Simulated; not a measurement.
# Angle-resolved view of the (211) face of bcc V (8-atom slab), part 2 of 2

How far below the vacuum do the levels of the (211) face of bcc V (8-atom slab) lie, and where along the normal do they sit?

DFT, PBE, plane-wave PAW, default files, scalar-relativistic.

So far, work function, upper face (eV): step 3 (relaxing the atoms) 3.94.

In doubt: warnings of the run leave room for a lower electronic state, so energies may not be the lowest and differences between runs may mislead.

### 4. Layer-resolved bands, DOS and potential (continued)

Maxima picked by a test of local sharpness, so broad peaks and shoulders can be missing; peaks within 0.45 eV of a curve's cut are left out. Valence peaks, by row:

```
photon energy (eV)  binding energy (eV)  height (% of the maximum within 13 eV)  main shell  its share (%)
              21.2                  2.3                                      54        V 3d          99.16
              21.2                 1.05                                     100        V 3d          99.71
               150                  2.3                                   53.19        V 3d          98.63
               150                 1.05                                     100        V 3d          99.57
               150                  0.8                                   99.79        V 3d          99.54
              1487                 2.35                                   68.01        V 3d          72.04
              1487                  1.1                                     100        V 3d          90.48
              5950                 2.75                                     100        V 4s          88.61
              5950                 1.15                                   62.56        V 4s          53.43
              5950                 0.35                                   72.41        V 4s          61.94
              9252                 2.85                                     100        V 4s          95.13
              9252                 1.25                                    49.9        V 4s          73.08
              9252                  0.3                                   61.25        V 4s          78.31
```

The planar mean, electrostatic potential oscillates, so the rows of the table below give means over windows of 1 Å about each position, cut where the curve ends. Its maxima inside the range that stand out by 2 % of the span (Å: eV): 9.5: -7.99, 10.5: -7.47, 11.8: -7.21, 12.9: -7.21, 14.1: -7.47, 15.2: -7.99. Its minima: 8.8: -10.5, 9.9: -9.33, 11.1: -8.62, 12.3: -8.34, 13.6: -8.62, 14.8: -9.33, 15.9: -10.5.

From the Fermi level. Table of planar mean, electrostatic potential by z; means over each step:

z (Å), planar mean, electrostatic potential (eV) and a bar from the least value:
```
        0        3.9 ##############################
        1        3.9 ##############################
        2        3.9 ##############################
        3        3.9 ##############################
        4        3.9 ##############################
        5        3.9 ##############################
        6        3.7 ##############################
        7        1.9 #########################
        8       -5.8 ########
        9       -9.3 
       10       -8.5 ##
       11       -8.0 ###
       12       -7.7 ####
       13       -7.6 ####
       14       -7.9 ###
       15       -8.6 #
       16       -9.1 
       17       -2.9 ##############
       18        3.0 ############################
       19        3.8 ##############################
       20        3.9 ##############################
       21        3.9 ##############################
       22        3.9 ##############################
       23        3.9 ##############################
       24        3.9 ##############################
```

Shapes are the site's partial DOS without matrix elements, which overweights lines from ligand s bands. Table of intensity, V L-alpha by emission energy less the core level's binding energy, zero at the Fermi level; read off at these points:

emission energy less the core level's binding energy (eV), intensity, V L-alpha (% of the unpolarised maximum) and a bar:
```
   -8.000        0.4 
   -7.750        0.4 
   -7.500        0.4 
   -7.250        0.5 
   -7.000        0.5 
   -6.750        0.6 
   -6.500        0.7 
   -6.250        0.7 
   -6.000        0.9 
   -5.750        1.0 
   -5.500        1.2 
   -5.250        1.4 
   -5.000        1.8 
   -4.750        2.2 #
   -4.500        2.9 #
   -4.250        3.8 #
   -4.000        5.3 #
   -3.750        7.7 ##
   -3.500       11.8 ###
   -3.250       19.1 ######
   -3.000       29.8 #########
   -2.750       40.8 ############
   -2.500       50.9 ###############
   -2.250       55.0 ################
   -2.000       53.6 ################
   -1.750       58.5 ##################
   -1.500       74.7 ######################
   -1.250       93.7 ############################
   -1.000       99.9 ##############################
   -0.925       99.9 ##############################
   -0.750       98.7 ##############################
   -0.500       93.6 ############################
   -0.250       81.8 #########################
    0.000       47.6 ##############
    0.250       16.2 #####
    0.500        7.6 ##
    0.750        4.8 #
    1.000        3.4 #
    1.250        2.6 #
```

Sums over each group's atoms; left-over states aren't shared out by site. Site centres, by row:

```csv
group,element,shell,occupied states,centre of occupied part (eV),centre up to the window's top (eV)
layer 1,V,4s,0.8627,-2.456,-2.004
layer 1,V,3d,3.989,-1.225,-0.7802
layer 2,V,4s,0.8216,-3.065,-2.716
layer 2,V,3d,4.02,-1.338,-0.997
layer 3,V,4s,0.7875,-3.304,-2.979
layer 3,V,3d,4.019,-1.509,-1.233
middle,V,4s,1.599,-3.217,-3.052
middle,V,3d,7.98,-1.349,-1.038
other layers,V,4s,2.472,-2.929,-2.538
other layers,V,3d,12.03,-1.358,-0.9926
```

Recipe: projected DOS times atomic cross section and asymmetry factor (unpolarised light, 54.7° from the beam), occupied states only, Fermi edge at 300 K, a Lorentzian width of 0.1 eV growing by 0.08 eV per eV of binding energy, and a resolution of 0.2 eV. Each atom is damped by exp[−depth/(λ cos θ)], θ = 60° from the normal, λ from the universal curve. Curves are cut 10 eV under the photon energy, above any shell that the free atom's threshold puts out of reach, or at the lower edge of the window: 8.2 eV at 21.2 eV, 8.2 eV at 150 eV, 8.2 eV at 1486.7 eV, 8.2 eV at 5950 eV and 8.2 eV at 9251.7 eV. A star in tables and legends marks shells that hold the states left over by the projection (2.7 % of the filled ones), a stand-in for orbitals that the files don't project on. Matrix elements of the solid and inelastic losses aren't modelled, nor non-dipole terms, which matter above 3 keV.

How the area divides among the shells (%):

| shell | 21.2 eV | 150 eV | 1486.7 eV | 5950 eV | 9251.7 eV |
| --- | --- | --- | --- | --- | --- |
| V 4s | 0.8 | 1.3 | 26.6 | 82.1 | 90.9 |
| V 3d | 99.1 | 98.6 | 72.0 | 16.5 | 8.0 |

Cross sections used, in Mb an electron:

```
shell  21.2 eV  150 eV  1486.7 eV  5950 eV  9251.7 eV
 V 4s    0.075   0.013     2.5e-4   1.2e-5     3.8e-6
 V 3d      2.0    0.22     1.4e-4   4.7e-7     6.8e-8
```

Regions along c: top from 13.9 to 20.4 Å, middle from 10.8 to 13.9 Å.

The largest force component on a free atom is 0.018 eV/Å, so the atoms are at rest for these settings too. At the Fermi level the DOS is 12.04 states/eV a cell, and on the broadened curves V 3d holds 86 % of the total there.

### 5. Other settings

This step: DFT, PBE, plane-wave PAW, default files, scalar-relativistic; changed: scf.occupations.method = "gaussian", scf.occupations.width = 0.3.

Other settings are tried.

The input, input.yaml:

```yaml
crystal:
  lattice:
    - [5.0225307513, 0.0, 0.0]
    - [-6.3923118653, 2.2368431924, 0.0]
    - [0.0, 0.0, 24.6552311813]
  atoms:
    - { symbol: V, position: [0.7907843433, 0.7907843433, 0.6644097134], spin: 2.0 }
    - { symbol: V, position: [0.41876144, 0.91876144, 0.6211490079], spin: 2.0 }
    - { symbol: V, position: [0.0967841882, 0.0967841882, 0.5743787562], spin: 2.0 }
    - { symbol: V, position: [0.7499999998, 0.2499999998, 0.525075036], spin: 2.0 }
    - { symbol: V, position: [0.4166666668, 0.4166666668, 0.474924964], spin: 2.0 }
    - { symbol: V, position: [0.0698824784, 0.5698824784, 0.4256212438], spin: 2.0 }
    - { symbol: V, position: [0.7479052267, 0.7479052267, 0.3788509921], spin: 2.0 }
    - { symbol: V, position: [0.3758823233, 0.8758823233, 0.3355902866], spin: 2.0 }
magnetization:
  spin_polarized: true
kpoints:
  mp_grid: { grid: [22, 22, 1] }
scf:
  occupations: { method: gaussian, width: 0.3 }
  n_extra_bands: 9
hamiltonian:
  xc: pbe
  pseudopotentials: { kind: paw }
output:
  forces: true
  write_potential: true
  volumetric_format: []
  dos:
    projected: true
    de: 0.05
    e_range: [-30, 12]
    method: { smearing: { sigma: 0.15, scheme: gaussian } }
```

Command:

```console
> dft run input.yaml --threads 4 --pin off --max-ram 14336MiB --backend cpu --events-out ev --progress --plain --runs-dir out
```

Wall time 13 min (4 threads of Arm Neoverse V2, shared host); peak memory 8.3 GiB.

The run was cut off at its time limit.

### 6. Outcome

```yaml
work_function: 3.92 eV
v_3d_centre_of_the_filled_part_above_minus_10_ev_from_the_plotted_curve_middle: -1.34 eV
v_3d_centre_of_the_filled_part_above_minus_10_ev_from_the_plotted_curve_layer_1: -1.22 eV
v_3d_centre_of_the_filled_part_above_minus_10_ev_from_the_plotted_curve_layer_3: -1.50 eV
```

**Reading.** The Fermi level of the (211) face of bcc V (8-atom slab) lies 3.92 eV below the vacuum. Only the strongest levels a point were stored, too few to count surface states. In the main run, from 1486.7 eV towards hard X-rays the V 4s share grows by 64 points, as its cross section falls more slowly with photon energy than those of the shells it gains on. The state is magnetic, reached from one typed start. Small or evenly spaced maxima in the DOS and spectra can be ripples of the k-mesh or the slab's few quantum-well levels. The slab's own atoms span 8.1 Å, so bulk bands appear as a few quantum-well levels, and states of the two faces can mix.

[Logs are printed without paths, hosts, clocks, repeated set-up lines and the standing remarks that a program may print on its own settings, such as how far it seeks lower states.]

[Hosts, paths, dates, database ids (printed as entryN), source tags and the programs' standing remarks are cut or masked in the printed files.]

[Maps of the electrostatic potential energy from the program leave out the sawtooth potential of an applied field or a dipole correction, so their vacuum need not be flat; work functions include it.]
